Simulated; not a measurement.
# Magnetic state of CuO (Tenorite) in Cc, not its usual structure from several starts, part 2 of 2

A self-consistent run ends on one state, which hangs on the start. Several orders of CuO (Tenorite) in Cc, not its usual structure are therefore started and their energies compared.

Plane-wave spin-polarised DFT; first run at PBEsol with U = 6 eV on Cu d; each input names its own settings.

So far, largest site moment (μB): step 2 (start 1: ferro ++) 0.611; step 3 (start 2: antiferro +−) 0.552; step 4 (order 3, typed as antiferro q=(1/2,1/2,0) +−+−) 0.559.

**5. Run 4 (antiferro q=(0,1/2,0) +−−+)**

Level of this step: PBEsol with U = 6 eV on Cu d; plane-wave spin-polarised DFT, collinear, default PAW files, self-consistent single point.

A self-consistent run from these starting moments shows which magnetic state they lead to.

The shells start from the occupation matrices of the lowest run so far, in the hope that the orders share one orbital state.

This order needs a doubled cell of 8 atoms.

This run holds the same structure in another cell (a 5.808 → 2.904 Å, b 4.689 → 5.808 Å, α 99.7 → 97.8°, γ 36.2 → 72.3°).

File input.yaml:

```yaml
crystal:
  lattice:
    - [2.34465, -1.7134, 0.0]
    - [4.6893, 3.4268, 0.0]
    - [-0.8605543552, 0.0, 5.0594363927]
  atoms:
    - { symbol: Cu, position: [0.0032, 0.2484, 0.0], spin: 1.0 }
    - { symbol: Cu, position: [0.0032, 0.7484, 0.0], spin: -1.0 }
    - { symbol: Cu, position: [0.4968, 0.0016, 0.5], spin: -1.0 }
    - { symbol: Cu, position: [0.4968, 0.5016, 0.5], spin: 1.0 }
    - { symbol: O, position: [0.5714, 0.2028, 0.2537] }
    - { symbol: O, position: [0.5714, 0.7028, 0.2537] }
    - { symbol: O, position: [0.4056, 0.2857, 0.7537] }
    - { symbol: O, position: [0.4056, 0.7857, 0.7537] }
magnetization:
  spin_polarized: true
kpoints:
  mp_grid: { grid: [12, 6, 6] }
hamiltonian:
  xc: pbesol
  hubbard:
    occupation_matrices:
      a0_more:
        matrix:
          - [0.9961, -0.0009, -0.0015, -0.0017, 0.0037]
          - [-0.0009, 0.9895, 0.0062, -0.0027, 0.0032]
          - [-0.0015, 0.0062, 0.9896, 0.001, 0.0039]
          - [-0.0017, -0.0027, 0.001, 0.9955, 0.0028]
          - [0.0037, 0.0032, 0.0039, 0.0028, 0.9867]
      a0_less:
        matrix:
          - [0.9957, 0.0025, -0.0041, 0.0011, 0.0047]
          - [0.0025, 0.6746, 0.2368, -0.1087, -0.0322]
          - [-0.0041, 0.2368, 0.8211, 0.0785, 0.0298]
          - [0.0011, -0.1087, 0.0785, 0.9599, -0.0092]
          - [0.0047, -0.0322, 0.0298, -0.0092, 0.982]
      a1_more:
        matrix:
          - [0.9961, -0.0009, 0.0015, -0.0017, -0.0037]
          - [-0.0009, 0.9895, -0.0062, -0.0027, -0.0032]
          - [0.0015, -0.0062, 0.9896, -0.001, 0.0039]
          - [-0.0017, -0.0027, -0.001, 0.9955, -0.0028]
          - [-0.0037, -0.0032, 0.0039, -0.0028, 0.9867]
      a1_less:
        matrix:
          - [0.9957, 0.0025, 0.0041, 0.0011, -0.0047]
          - [0.0025, 0.6746, -0.2368, -0.1087, 0.0322]
          - [0.0041, -0.2368, 0.8211, -0.0785, 0.0298]
          - [0.0011, -0.1087, -0.0785, 0.9599, 0.0092]
          - [-0.0047, 0.0322, 0.0298, 0.0092, 0.982]
    sites:
      - { site: 0, l: d, u_eff: 6.0, starting_ns: [{ spin: up, occupation_matrix: a0_more }, { spin: down, occupation_matrix: a0_less }] }
      - { site: 1, l: d, u_eff: 6.0, starting_ns: [{ spin: up, occupation_matrix: a0_less }, { spin: down, occupation_matrix: a0_more }] }
      - { site: 2, l: d, u_eff: 6.0, starting_ns: [{ spin: up, occupation_matrix: a1_less }, { spin: down, occupation_matrix: a1_more }] }
      - { site: 3, l: d, u_eff: 6.0, starting_ns: [{ spin: up, occupation_matrix: a1_more }, { spin: down, occupation_matrix: a1_less }] }
scf:
  occupations: { method: fermi_dirac, width: 0.1 }
  lower_state_search: "off"
checkpoint:
  write: ground.run
  compress: false
  write_wavefunctions: false
  write_every: 100000
```

The run is started by

```
dft run input.yaml --threads 2 --pin off --max-ram 5120MiB --backend cpu --events-out ev --progress --plain --runs-dir out
```

Numbers of over 12 decimals in the logs are rounded to 6 here.

Output:

```text
[...]
Crystal: 8 atoms, lattice volume = 81.302 Å³
Basis set: ecut = 420 eV, 1583 PW (Γ)
Bands: 63, of which v1, the nominal top of the filled ones, is band 50 counted from 1 (49 counted from 0)
Symmetry: 1 space group operations
[...]
k-points: 220 of 432 (time reversal used)
[...]
Starting moments: Σ|m| = 4 μB on 4 of 8 sites
[...]
Free energy (F): -28588.193003 eV
[...]
Internal energy: -28588.182956 eV  (E = F + TS)
E sigma→0 (E₀):  -28588.187979 eV
Entropy (-TS):   -0.010047 eV (-1.256 meV/atom)
Fermi energy:    11.600584 eV
[...]
--- Specified on-site occupations, and those of the state reported ---
  electrons in the specified blocks: 37.5628 specified, 37.5406 found
[...]
Occupation matrices written to <dir>
[key lines of the parts left out:]
SCF converged after 21 iterations
Magnetization: 0.0000 μB (50.0000 up, 50.0000 down)
```

It took 1.8 min on 2 threads of Arm Neoverse V2, shared host; peak memory 1.7 GiB; 3.5 min of CPU time.

The run ends antiferromagnetic, with moments up to 0.576 μB, 21.7 meV an atom below the first run in free energy.

**6. Run 5 (antiferro q=(0,1/2,0) +−+−)**

The shells start from the occupation matrices of the lowest run so far, in the hope that the orders share one orbital state.

This order needs a doubled cell of 8 atoms.

input.yaml, as its differences from that of step 5:

```diff
@@ -8,4 +8,4 @@
     - { symbol: Cu, position: [0.0032, 0.7484, 0.0], spin: -1.0 }
-    - { symbol: Cu, position: [0.4968, 0.0016, 0.5], spin: -1.0 }
-    - { symbol: Cu, position: [0.4968, 0.5016, 0.5], spin: 1.0 }
+    - { symbol: Cu, position: [0.4968, 0.0016, 0.5], spin: 1.0 }
+    - { symbol: Cu, position: [0.4968, 0.5016, 0.5], spin: -1.0 }
     - { symbol: O, position: [0.5714, 0.2028, 0.2537] }
@@ -53,4 +53,4 @@
       - { site: 1, l: d, u_eff: 6.0, starting_ns: [{ spin: up, occupation_matrix: a0_less }, { spin: down, occupation_matrix: a0_more }] }
-      - { site: 2, l: d, u_eff: 6.0, starting_ns: [{ spin: up, occupation_matrix: a1_less }, { spin: down, occupation_matrix: a1_more }] }
-      - { site: 3, l: d, u_eff: 6.0, starting_ns: [{ spin: up, occupation_matrix: a1_more }, { spin: down, occupation_matrix: a1_less }] }
+      - { site: 2, l: d, u_eff: 6.0, starting_ns: [{ spin: up, occupation_matrix: a1_more }, { spin: down, occupation_matrix: a1_less }] }
+      - { site: 3, l: d, u_eff: 6.0, starting_ns: [{ spin: up, occupation_matrix: a1_less }, { spin: down, occupation_matrix: a1_more }] }
 scf:
```

Output:

```text
[...]
Crystal: 8 atoms, lattice volume = 81.302 Å³
Basis set: ecut = 420 eV, 1583 PW (Γ)
Bands: 63, of which v1, the nominal top of the filled ones, is band 50 counted from 1 (49 counted from 0)
Symmetry: 1 space group operations
[...]
k-points: 220 of 432 (time reversal used)
[...]
Starting moments: Σ|m| = 4 μB on 4 of 8 sites
[...]
Free energy (F): -28588.172024 eV
[...]
Internal energy: -28588.161717 eV  (E = F + TS)
E sigma→0 (E₀):  -28588.166870 eV
Entropy (-TS):   -0.010307 eV (-1.288 meV/atom)
Fermi energy:    11.593199 eV
[...]
--- Specified on-site occupations, and those of the state reported ---
  electrons in the specified blocks: 37.5628 specified, 37.5349 found
[...]
Occupation matrices written to <dir>
[key lines of the parts left out:]
SCF converged after 20 iterations
Magnetization: 0.0000 μB (50.0000 up, 50.0000 down)
```

Wall time 1.7 min (2 threads); peak memory 1.7 GiB.

The run ends antiferromagnetic, with moments up to 0.580 μB, 19.1 meV an atom below the first run in free energy.

**7. Start 6: antiferro +−**

An open shell under U can end in several orbital states, so this order is run again from the occupation matrices of the lowest run so far.

input.yaml, as its differences from that of step 6:

```diff
@@ -3,13 +3,9 @@
     - [2.34465, -1.7134, 0.0]
-    - [4.6893, 3.4268, 0.0]
+    - [2.34465, 1.7134, 0.0]
     - [-0.8605543552, 0.0, 5.0594363927]
   atoms:
-    - { symbol: Cu, position: [0.0032, 0.2484, 0.0], spin: 1.0 }
-    - { symbol: Cu, position: [0.0032, 0.7484, 0.0], spin: -1.0 }
-    - { symbol: Cu, position: [0.4968, 0.0016, 0.5], spin: 1.0 }
-    - { symbol: Cu, position: [0.4968, 0.5016, 0.5], spin: -1.0 }
-    - { symbol: O, position: [0.5714, 0.2028, 0.2537] }
-    - { symbol: O, position: [0.5714, 0.7028, 0.2537] }
-    - { symbol: O, position: [0.4056, 0.2857, 0.7537] }
-    - { symbol: O, position: [0.4056, 0.7857, 0.7537] }
+    - { symbol: Cu, position: [0.0032, 0.4968, 0.0], spin: 1.0 }
+    - { symbol: Cu, position: [0.4968, 0.0032, 0.5], spin: -1.0 }
+    - { symbol: O, position: [0.5714, 0.4056, 0.2537] }
+    - { symbol: O, position: [0.4056, 0.5714, 0.7537] }
 magnetization:
@@ -17,3 +13,3 @@
 kpoints:
-  mp_grid: { grid: [12, 6, 6] }
+  mp_grid: { grid: [12, 12, 6] }
 hamiltonian:
@@ -52,5 +48,3 @@
       - { site: 0, l: d, u_eff: 6.0, starting_ns: [{ spin: up, occupation_matrix: a0_more }, { spin: down, occupation_matrix: a0_less }] }
-      - { site: 1, l: d, u_eff: 6.0, starting_ns: [{ spin: up, occupation_matrix: a0_less }, { spin: down, occupation_matrix: a0_more }] }
-      - { site: 2, l: d, u_eff: 6.0, starting_ns: [{ spin: up, occupation_matrix: a1_more }, { spin: down, occupation_matrix: a1_less }] }
-      - { site: 3, l: d, u_eff: 6.0, starting_ns: [{ spin: up, occupation_matrix: a1_less }, { spin: down, occupation_matrix: a1_more }] }
+      - { site: 1, l: d, u_eff: 6.0, starting_ns: [{ spin: up, occupation_matrix: a1_less }, { spin: down, occupation_matrix: a1_more }] }
 scf:
```

Output:

```text
[...]
Crystal: 4 atoms, lattice volume = 40.651 Å³
Basis set: ecut = 420 eV, 789 PW (Γ)
Bands: 32, of which v1, the nominal top of the filled ones, is band 25 counted from 1 (24 counted from 0)
Symmetry: 1 space group operations
[...]
k-points: 436 of 864 (time reversal used)
[...]
Starting moments: Σ|m| = 2 μB on 2 of 4 sites
[...]
Free energy (F): -14294.141672 eV
[...]
Internal energy: -14294.137789 eV  (E = F + TS)
E sigma→0 (E₀):  -14294.139730 eV
Entropy (-TS):   -0.003883 eV (-0.971 meV/atom)
Fermi energy:    11.624310 eV
[...]
--- Specified on-site occupations, and those of the state reported ---
  electrons in the specified blocks: 18.7814 specified, 18.7784 found
[...]
Occupation matrices written to <dir>
[key lines of the parts left out:]
SCF converged after 19 iterations
Magnetization: 0.0000 μB (25.0000 up, 25.0000 down)
```

It took 83 s on 2 threads; peak memory 1.3 GiB; 2.8 min of CPU time.

The run ends antiferromagnetic, with moments up to 0.552 μB, 33.0 meV an atom below the first run in free energy.

It ends on the same state as the earlier run of this order.

**8. Order 7, typed as ferro ++**

An open shell under U can end in several orbital states, so this order is run again from the occupation matrices of the lowest run so far.

input.yaml, as its differences from that of step 7:

```diff
@@ -7,3 +7,3 @@
     - { symbol: Cu, position: [0.0032, 0.4968, 0.0], spin: 1.0 }
-    - { symbol: Cu, position: [0.4968, 0.0032, 0.5], spin: -1.0 }
+    - { symbol: Cu, position: [0.4968, 0.0032, 0.5], spin: 1.0 }
     - { symbol: O, position: [0.5714, 0.4056, 0.2537] }
@@ -48,3 +48,3 @@
       - { site: 0, l: d, u_eff: 6.0, starting_ns: [{ spin: up, occupation_matrix: a0_more }, { spin: down, occupation_matrix: a0_less }] }
-      - { site: 1, l: d, u_eff: 6.0, starting_ns: [{ spin: up, occupation_matrix: a1_less }, { spin: down, occupation_matrix: a1_more }] }
+      - { site: 1, l: d, u_eff: 6.0, starting_ns: [{ spin: up, occupation_matrix: a1_more }, { spin: down, occupation_matrix: a1_less }] }
 scf:
```

Output:

```text
[...]
Crystal: 4 atoms, lattice volume = 40.651 Å³
Basis set: ecut = 420 eV, 789 PW (Γ)
Bands: 32, of which v1, the nominal top of the filled ones, is band 25 counted from 1 (24 counted from 0)
Symmetry: 2 space group operations
[...]
k-points: 242 of 864 (time reversal used)
[...]
Starting moments: Σ|m| = 2 μB on 2 of 4 sites
[...]
Free energy (F): -14294.009738 eV
[...]
Internal energy: -14293.989445 eV  (E = F + TS)
E sigma→0 (E₀):  -14293.999591 eV
Entropy (-TS):   -0.020294 eV (-5.073 meV/atom)
Fermi energy:    11.535025 eV
[...]
--- Specified on-site occupations, and those of the state reported ---
  electrons in the specified blocks: 18.7814 specified, 18.7466 found
[...]
Occupation matrices written to <dir>
[key lines of the parts left out:]
SCF converged after 23 iterations
Magnetization: 1.9234 μB (25.9617 up, 24.0383 down)
```

The job ended after 50 s (2 threads; peak memory 0.86 GiB).

The run ends ferromagnetic, with moments up to 0.611 μB.

It ends on the same state as the earlier run of this order.

**9. Ranking**

Lowest of the starts tried; no proof of the ground state. Ranking, by row:

```
                 typed order        final state  order kept  energy over the lowest (meV an atom)  energy (meV a magnetic atom)  largest moment (μB)  net moment (μB a cell)  atoms
antiferro q=(1/2,1/2,0) +-+-  antiferromagnetic         yes                                     0                             0                0.559                       0      8
                antiferro +-  antiferromagnetic         yes                                 3.533                         7.065                0.552                       0      4
  antiferro q=(0,1/2,0) +--+  antiferromagnetic         yes                                 14.82                         29.65                0.576                       0      8
  antiferro q=(0,1/2,0) +-+-  antiferromagnetic         yes                                 17.45                          34.9                 0.58                       0      8
                    ferro ++      ferromagnetic         yes                                 36.52                         73.03                0.611                   1.923      4
```

**10. Summary of results**

* lowest state found: antiferromagnetic (typed antiferro q=(1/2,1/2,0) +−+−)
* largest site moment in that state: 0.559 μB
* net moment a cell in that state: 0 μB
* next state: antiferromagnetic, 7.07 meV a magnetic atom higher

In words: Of the runs that finished, the antiferromagnetic state from the start «antiferro q=(1/2,1/2,0) +−+−» lies lowest, with moments up to 0.559 μB, 7.1 meV a magnetic atom below the next, another antiferromagnetic state. The moment on Cu1 and its copies runs from 0.55 to 0.611 μB over the orders, a modest change.

What this leaves open: Only free energies at a smearing of 0.1 eV are compared; with states at the Fermi level the differences shift at zero width. Only 5 distinct end states were reached, which is no proof of the ground state: further patterns and wavevectors are not in the ranking. The cell is a database entry; whether it is the phase that this substance takes at low temperature was not checked, so the results belong to this structure alone. The program's own search for lower states was off in the run that this rests on.

[Logs and program files are shortened in this print: banners, set-up blocks, solver, clock and traceback lines can be left out without a mark of their own.]

[Logs are printed without paths, hosts, clocks, repeated set-up lines and the standing remarks that a program may print on its own settings, such as how far it seeks lower states.]

[Hosts, paths, dates, database ids (printed as entryN), source tags and the programs' standing remarks are cut or masked in the printed files.]

[Where a cell is said to come from a database of computed structures, the database is the Materials Project.]
